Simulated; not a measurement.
# The (001) face of hcp Be (8-atom slab): surface electronic structure, part 2 of 2

Wanted: the bands by layer, the work function or ionisation potential, and valence spectra of the (001) face of hcp Be (8-atom slab).

DFT, PBEsol, plane-wave PAW, scalar-relativistic; PAW set soft_1.

So far, work function, upper face (eV): step 3 (relaxation) 5.43.

## Step 4: Bands by layer (continued)

The planar mean, electrostatic potential oscillates, so the rows of the table below give means over windows of 1.77 Å about each position, cut where the curve ends. Its maxima inside the range that stand out by 2 % of the span (Å: eV): 8.0: -1.04, 9.7: -1.45, 11.5: -1.64, 13.3: -1.65, 15.0: -1.64, 16.8: -1.45, 18.6: -1.04. Its minima: 6.9: -11.1, 8.8: -11.6, 10.6: -11.9, 12.4: -12.1, 14.2: -12.1, 15.9: -11.9, 17.7: -11.6, 19.6: -11.1.

From the Fermi level. Table of planar mean, electrostatic potential by z; means over each step:

z (Å), planar mean, electrostatic potential (eV) and a bar from the least value:
```
     0.89        5.4 ##############################
     2.66        5.4 ##############################
     4.43        5.3 ##############################
     6.20       -1.6 ############
     7.97       -5.9 ##
     9.74       -6.4 #
    11.51       -6.6 
    13.28       -6.6 
    15.05       -6.6 
    16.82       -6.4 #
    18.59       -5.9 ##
    20.36       -1.6 #############
    22.13        5.3 ##############################
    23.90        5.4 ##############################
    25.67        5.4 ##############################
```

Sums over each group's atoms; left-over states aren't shared out by site. Site centres, by row:

| group | element | shell | occupied states | centre of occupied part (eV) | centre up to the window's top (eV) |
| --- | --- | --- | --- | --- | --- |
| layer 1 | Be | 2s | 1.237 | -4.151 | -2.659 |
| layer 2 | Be | 2s | 1.317 | -5.325 | -3.847 |
| layer 3 | Be | 2s | 1.296 | -5.708 | -4.149 |
| middle | Be | 2s | 2.574 | -5.877 | -4.303 |
| other layers | Be | 2s | 3.85 | -5.077 | -3.558 |

Window up to 4.9 eV. Shell moments, by row:

| element | shell | occupied states an atom | centre of occupied part (eV) | rms width of occupied part (eV) | centre up to the window's top (eV) | rms width up to the window's top (eV) |
| --- | --- | --- | --- | --- | --- | --- |
| Be | 2s | 1.284 | -5.277 | 2.612 | -3.744 | 3.99 |
| Be | 2p* | 0.7131 | -2.437 | 1.732 | 0.4753 | 3.09 |

Recipe: projected DOS times atomic cross section and asymmetry factor (linear light, 30° from the polarisation), occupied states only, Fermi edge at 20 K, a Lorentzian width of 0.05 eV growing by 0.03 eV per eV of binding energy, and a resolution of 0.1 eV. Each atom is damped by exp[−depth/(λ cos θ)], θ = 45° from the normal, λ from the universal curve. Curves are cut 10 eV under the photon energy, above any shell that the free atom's threshold puts out of reach, or at the lower edge of the window: 11.2 eV at 21.2 eV, 12.7 eV at 150 eV, 12.7 eV at 900 eV, 12.7 eV at 1486.7 eV and 12.7 eV at 5414.7 eV. A star in tables and legends marks shells that hold the states left over by the projection (35.7 % of the filled ones), a stand-in for orbitals that the files don't project on. Matrix elements of the solid and inelastic losses aren't modelled, nor non-dipole terms, which matter above 3 keV.

How the area divides among the shells (%):

| shell | 21.2 eV | 150 eV | 900 eV | 1486.7 eV | 5414.7 eV |
| --- | --- | --- | --- | --- | --- |
| Be 2s | 76.1 | 97.4 | 99.7 | 99.8 | 99.9 |
| Be 2p* | 23.9 | 2.6 | 0.3 | 0.2 | 0.1 |

Cross sections used, in Mb an electron:

| shell | 21.2 eV | 150 eV | 900 eV | 1486.7 eV | 5414.7 eV |
| --- | --- | --- | --- | --- | --- |
| Be 2s | 0.70 | 0.021 | 2.0e-4 | 4.6e-5 | 8.1e-7 |
| Be 2p* | 0.45 | 0.0015 | 2.4e-6 | 3.4e-7 | 1.7e-9 |

Regions along c: top from 16.8 to 23.6 Å, middle from 10.6 to 16.0 Å.

States with weight above 0.08 nearest the zero at K of the zone, within the window kept, -7.9 to 2.5 eV (levels that the program groups as degenerate share a row):

| E (eV) | weight, total | weight, top | weight, middle |
| --- | --- | --- | --- |
| -2.01 | 1.00 | 0.06 | 0.74 |
| -1.34 | 1.00 | 0.23 | 0.31 |
| -0.91 | 2.00 | 0.01 | 1.95 |
| -0.77 | 2.00 | 0.10 | 1.08 |
| -0.49 | 1.00 | 0.34 | 0.27 |
| -0.44 | 2.00 | 0.88 | 0.02 |
| 0.56 | 1.00 | 0.29 | 0.37 |
| 0.87 | 2.00 | 1.00 | 0.00 |
| 1.84 | 1.00 | 0.25 | 0.30 |

States with weight above 0.08 nearest the zero at Γ of the zone, within the window kept, -7.9 to 2.5 eV (levels that the program groups as degenerate share a row):

| E (eV) | weight, total | weight, top | weight, middle |
| --- | --- | --- | --- |
| -7.61 | 1.00 | 0.26 | 0.31 |
| -6.35 | 1.00 | 0.27 | 0.27 |
| -5.03 | 1.00 | 0.18 | 0.58 |
| -2.60 | 1.00 | 0.45 | 0.05 |
| -2.40 | 1.00 | 0.43 | 0.07 |
| 2.40 | 1.00 | 0.18 | 0.56 |

States with weight above 0.08 nearest the zero at M of the zone, within the window kept, -7.9 to 2.5 eV (levels that the program groups as degenerate share a row):

| E (eV) | weight, total | weight, top | weight, middle |
| --- | --- | --- | --- |
| -4.56 | 1.00 | 0.05 | 0.78 |
| -4.08 | 1.00 | 0.17 | 0.41 |
| -3.56 | 1.00 | 0.27 | 0.36 |
| -3.11 | 1.00 | 0.20 | 0.57 |
| -2.85 | 1.00 | 0.13 | 0.56 |
| -2.82 | 1.00 | 0.19 | 0.38 |
| -1.79 | 1.00 | 0.48 | 0.01 |
| -1.79 | 1.00 | 0.48 | 0.01 |
| 2.06 | 1.00 | 0.10 | 0.69 |
| 2.08 | 1.00 | 0.11 | 0.62 |

The largest force component on a free atom is 0.002 eV/Å, so the atoms are at rest for these settings too. At the Fermi level the DOS is 1.57 states/eV a cell.

## Step 5: Z+1 stand-in on atom 1

System of this step: Be31B. The cell holds 32 atoms: 1 B and 31 Be. Cell: a = 4.571 Å, b = 4.571 Å, c = 26.545 Å, α = 90.0°, β = 90.0°, γ = 120.0°. It derives from Be. Regions: L1, 4 atoms (1 B and 3 Be); L2, 4 atoms (4 Be); L3, 4 atoms (4 Be); mid, 8 atoms (8 Be); rest, 12 atoms (12 Be). Vacuum lies along c.

An atom with a screened core hole acts much like the next element, so total energies with that element on different sites give core-level shifts. The cell is repeated 2×2×1 to part the stand-in from its images.

Contents of input.yaml:

```yaml
crystal:
  lattice:
    - [4.5706, 0.0, 0.0]
    - [-2.2853, 3.9582557106, 0.0]
    - [0.0, 0.0, 26.5447]
  atoms:
    - { symbol: B, position: [0.1666666667, 0.3333333333, 0.7366975235] }
    - { symbol: Be, position: [0.1666666667, 0.8333333333, 0.7366975235] }
    - { symbol: Be, position: [0.6666666667, 0.3333333333, 0.7366975235] }
    - { symbol: Be, position: [0.6666666667, 0.8333333333, 0.7366975235] }
    - { symbol: Be, position: [0.3333333333, 0.1666666667, 0.6683885793] }
    - { symbol: Be, position: [0.3333333333, 0.6666666667, 0.6683885793] }
    - { symbol: Be, position: [0.8333333333, 0.1666666667, 0.6683885793] }
    - { symbol: Be, position: [0.8333333333, 0.6666666667, 0.6683885793] }
[... 20 atom lines left out ...]
    - { symbol: Be, position: [0.3333333333, 0.1666666667, 0.2633024765] }
    - { symbol: Be, position: [0.3333333333, 0.6666666667, 0.2633024765] }
    - { symbol: Be, position: [0.8333333333, 0.1666666667, 0.2633024765] }
    - { symbol: Be, position: [0.8333333333, 0.6666666667, 0.2633024765] }
kpoints:
  mp_grid: { grid: [12, 12, 1] }
scf:
  occupations: { method: fermi_dirac, width: 0.05 }
  n_extra_bands: 10
hamiltonian:
  xc: pbesol
  pseudopotentials: { kind: paw, paw: { folder: soft_1 }, xc_functional: pbe }
output:
  forces: true
  write_potential: true
  volumetric_format: []
efield:
  axis: 3
  dipole_correction: true
```

Started as:

```bash
> dft run input.yaml --threads 4 --pin off --max-ram 14336MiB --backend cpu --events-out ev --progress --plain --runs-dir out
```

The job ended after 36 s (4 threads of Intel Xeon at 2.50GHz (Skylake/Cascade Lake), shared host; peak memory 0.97 GiB; 1.9 min of CPU time).

This step gave:

- free energy: -2948.3369 eV
- energy at zero smearing: -2948.3200 eV
- smearing term TS: 0.03383 eV
- Fermi energy: 1.757 eV
- symmetry operations: 6

## Step 6: Z+1 stand-in on atom 5

System of this step: Be31B. The cell holds 32 atoms: 31 Be and 1 B. Cell: a = 4.571 Å, b = 4.571 Å, c = 26.545 Å, α = 90.0°, β = 90.0°, γ = 120.0°. It derives from Be. Regions: L1, 4 atoms (4 Be); L2, 4 atoms (1 B and 3 Be); L3, 4 atoms (4 Be); mid, 8 atoms (8 Be); rest, 12 atoms (12 Be). Vacuum lies along c.

The same swap on atom 5.

input.yaml, as its differences from that of step 5:

```diff
@@ -6,3 +6,3 @@
   atoms:
-    - { symbol: B, position: [0.1666666667, 0.3333333333, 0.7366975235] }
+    - { symbol: Be, position: [0.1666666667, 0.3333333333, 0.7366975235] }
     - { symbol: Be, position: [0.1666666667, 0.8333333333, 0.7366975235] }
@@ -10,3 +10,3 @@
     - { symbol: Be, position: [0.6666666667, 0.8333333333, 0.7366975235] }
-    - { symbol: Be, position: [0.3333333333, 0.1666666667, 0.6683885793] }
+    - { symbol: B, position: [0.3333333333, 0.1666666667, 0.6683885793] }
     - { symbol: Be, position: [0.3333333333, 0.6666666667, 0.6683885793] }
```

Elapsed: 36 s, on 4 threads; peak memory 0.96 GiB.

This step gave:

```yaml
free_energy: -2948.2519 eV
energy_at_zero_smearing: -2948.2341 eV
smearing_term_ts: 0.03571 eV
fermi_energy: 1.711 eV
```

## Step 7: Z+1 stand-in on atom 9

System of this step: Be31B. The cell holds 32 atoms: 31 Be and 1 B. Its edges and angles: a = 4.571 Å, b = 4.571 Å, c = 26.545 Å, α = 90.0°, β = 90.0°, γ = 120.0°. It derives from Be. Regions: L1, 4 atoms (4 Be); L2, 4 atoms (4 Be); L3, 4 atoms (1 B and 3 Be); mid, 8 atoms (8 Be); rest, 12 atoms (12 Be). Vacuum lies along c.

The same swap on atom 9.

input.yaml, as its differences from that of step 6:

```diff
@@ -10,3 +10,3 @@
     - { symbol: Be, position: [0.6666666667, 0.8333333333, 0.7366975235] }
-    - { symbol: B, position: [0.3333333333, 0.1666666667, 0.6683885793] }
+    - { symbol: Be, position: [0.3333333333, 0.1666666667, 0.6683885793] }
     - { symbol: Be, position: [0.3333333333, 0.6666666667, 0.6683885793] }
@@ -14,3 +14,3 @@
     - { symbol: Be, position: [0.8333333333, 0.6666666667, 0.6683885793] }
-    - { symbol: Be, position: [0.1666666667, 0.3333333333, 0.6010789497] }
+    - { symbol: B, position: [0.1666666667, 0.3333333333, 0.6010789497] }
     - { symbol: Be, position: [0.1666666667, 0.8333333333, 0.6010789497] }
```

It took 35 s on 4 threads; peak memory 0.98 GiB.

This step gave:

* free energy: -2947.9403 eV
* energy at zero smearing: -2947.9211 eV
* smearing term TS: 0.03841 eV
* Fermi energy: 1.710 eV

## Step 8: Z+1 stand-in on atom 13

System of this step: Be31B. The cell holds 32 atoms: 31 Be and 1 B. Cell: a = 4.571 Å, b = 4.571 Å, c = 26.545 Å, α = 90.0°, β = 90.0°, γ = 120.0°. It derives from Be. Regions: L1, 4 atoms (4 Be); L2, 4 atoms (4 Be); L3, 4 atoms (4 Be); mid, 8 atoms (1 B and 7 Be); rest, 12 atoms (12 Be). Vacuum lies along c.

The same swap on atom 13.

input.yaml, as its differences from that of step 7:

```diff
@@ -14,3 +14,3 @@
     - { symbol: Be, position: [0.8333333333, 0.6666666667, 0.6683885793] }
-    - { symbol: B, position: [0.1666666667, 0.3333333333, 0.6010789497] }
+    - { symbol: Be, position: [0.1666666667, 0.3333333333, 0.6010789497] }
     - { symbol: Be, position: [0.1666666667, 0.8333333333, 0.6010789497] }
@@ -18,3 +18,3 @@
     - { symbol: Be, position: [0.6666666667, 0.8333333333, 0.6010789497] }
-    - { symbol: Be, position: [0.3333333333, 0.1666666667, 0.533756268] }
+    - { symbol: B, position: [0.3333333333, 0.1666666667, 0.533756268] }
     - { symbol: Be, position: [0.3333333333, 0.6666666667, 0.533756268] }
```

Elapsed: 34 s, on 4 threads; peak memory 0.97 GiB.

Numbers from this step:

* free energy: -2947.7797 eV
* energy at zero smearing: -2947.7564 eV
* smearing term TS: 0.04667 eV
* Fermi energy: 1.707 eV

## Step 9: Shifts from the Z+1 runs

An atom with a screened core hole acts like the next element, so the difference of two such total energies is the shift between the two sites; positive is more bound. Shifts count from the last listed atom of each element.

| atom | region | replaced by | shell meant | free energy (eV) | shift (eV) |
| --- | --- | --- | --- | --- | --- |
| Be1 | layer 1 | B | 1s | -2948.337 | -0.56 |
| Be5 | layer 2 | B | 1s | -2948.252 | -0.47 |
| Be9 | layer 3 | B | 1s | -2947.940 | -0.16 |
| Be13 | middle | B | 1s | -2947.780 | +0.00 |

The stand-in's nearest image is 4.6 Å away. The method gives no absolute levels and the same shift for every shell of an atom.

## Step 10: Summary of results

```yaml
work_function: 5.42 eV
states_held_at_the_top: -0.44 eV at K (44 % on each face); 0.87 eV at K (50 % on each face); -1.79 eV at M (48 % on each face); -1.79 eV at M (48 % on each face)
be_core_shifts_among_the_listed_atoms_from_the_last_listed_one: -0.56 to +0.00 eV
```

**Reading.** The Fermi level of the (001) face of hcp Be (8-atom slab) lies 5.42 eV below the vacuum. 5 levels of weight over 0.3 between −3.0 and 2.5 eV at the labelled points keep to the outer layers (over 36 % in the top region, under 6 % in the middle), as surface states do (in so thin a slab a quantum-well level with a node in the middle can look the same); of these the nearest to the zero is at -0.44 eV (K). Core shifts by the Z+1 route: Be -0.56 to +0.00 eV. Among the sites run, the most bound Be 1s level is that of Be13 (middle), bonded to 12 Be; the least bound, 0.56 eV shallower, that of Be1 (layer 1), bonded to 9 Be. At 21.2 eV the valence spectrum has its highest listed peaks within 10.8 eV at 1.1 eV (Be 2p*), 1.5 eV (Be 2s), 2.4 eV (Be 2s), 3.1 eV (Be 2s) and 4.2 eV (Be 2s). At 1486.7 eV the valence spectrum has its highest listed peaks within 12.2 eV at 4.2 eV (Be 2s), 5.3 eV (Be 2s), 6.0 eV (Be 2s), 7.0 eV (Be 2s) and 7.5 eV (Be 2s). The shell named is the one with most of the intensity, cross sections included, not always the one with most states there. Small or evenly spaced maxima in the DOS and spectra can be ripples of the k-mesh or the slab's few quantum-well levels. The slab's own atoms span 12.6 Å, so bulk bands appear as a few quantum-well levels, and states of the two faces can mix.

[Logs are printed without paths, hosts, clocks, repeated set-up lines and the standing remarks that a program may print on its own settings, such as how far it seeks lower states.]

[Hosts, paths, dates, database ids (printed as entryN), source tags and the programs' standing remarks are cut or masked in the printed files.]

[Maps of the electrostatic potential energy from the program leave out the sawtooth potential of an applied field or a dipole correction, so their vacuum need not be flat; work functions include it.]
